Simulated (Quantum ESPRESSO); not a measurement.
System: HfN, space group Fm-3m.

```cif
data_structure
_symmetry_space_group_name_H-M 'P 1'
_symmetry_Int_Tables_number 1
_cell_length_a 3.1156
_cell_length_b 3.1156
_cell_length_c 3.1156
_cell_angle_alpha 60.000
_cell_angle_beta 60.000
_cell_angle_gamma 60.000
_cell_volume 21.39
loop_
_atom_site_label
_atom_site_type_symbol
_atom_site_fract_x
_atom_site_fract_y
_atom_site_fract_z
_atom_site_occupancy
Hf1 Hf 0.00000 0.00000 0.00000 1
N2 N 0.50000 0.50000 0.50000 1
```

Method: DFT PBEsol, scalar-relativistic, plane waves, PseudoDojo norm-conserving pseudopotentials (Quantum ESPRESSO 7.5). Settings: cutoff 92 Ry, 16×16×16 k-mesh, Marzari-Vanderbilt occupations, smearing width 0.02 Ry, acoustic sum rule “simple”.

Unit eigenvectors of the mass-weighted matrix after the sum rule; no LO-TO term.

The database entry behind the starting cell differs from later determinations by our own check (about 0.3 % short), so it need not match the best structure at ambient conditions.

Q: Give the vibrational modes at Γ at this level of theory.

2 atoms give 6 modes, of which three are translations at zero and 3 are optical. In the optical mode the centre of mass rests, so N takes the share M(Hf)/(M(N) + M(Hf)) = 93 % of the kinetic energy. The highest mode in this list at Γ lies at 563.8 cm⁻¹.

Modes at Γ, with each element's share of the kinetic energy:

```tsv
mode	frequency (cm⁻¹)	symmetry	Hf %	N %
1	0.0	acoustic	93	7
2	0.0	acoustic	93	7
3	0.0	acoustic	93	7
4	563.8	T1u	7	93
5	563.8	T1u	7	93
6	563.8	T1u	7	93
```

Displacements in mode 5 (563.8 cm⁻¹), the largest set to 1:
```
Hf1  0.00  0.00 -0.08
N2   0.00  0.00  1.00
```

Wall times in the study that this comes from, which may hold more runs than are used here (PBEsol, HfN, 2 atoms, k-mesh 16×16×16, cutoff 92 Ry), on shared hosts:

| program | run | hardware | wall time |
| --- | --- | --- | --- |
| Quantum ESPRESSO's pw.x | SCF | 8 MPI ranks of Arm Neoverse V1 | 14 s |
| Quantum ESPRESSO's ph.x | phonons by linear response | 8 MPI ranks of Arm Neoverse V1 | 2.1 min |
| Quantum ESPRESSO's dynmat.x | zone-centre modes, IR and Raman | 1 thread of Arm Neoverse V1 | 0.45 s |

Each time is that of one step. Some steps read the files of earlier runs, which need not all be listed here.

[Host names and launcher messages were left out of these logs when they were recorded.]

[Logs are printed without paths, hosts, clocks, repeated set-up lines and the standing remarks that a program may print on its own settings, such as how far it seeks lower states.]

[Hosts, paths, dates, database ids (printed as entryN), source tags and the programs' standing remarks are cut or masked in the printed files.]
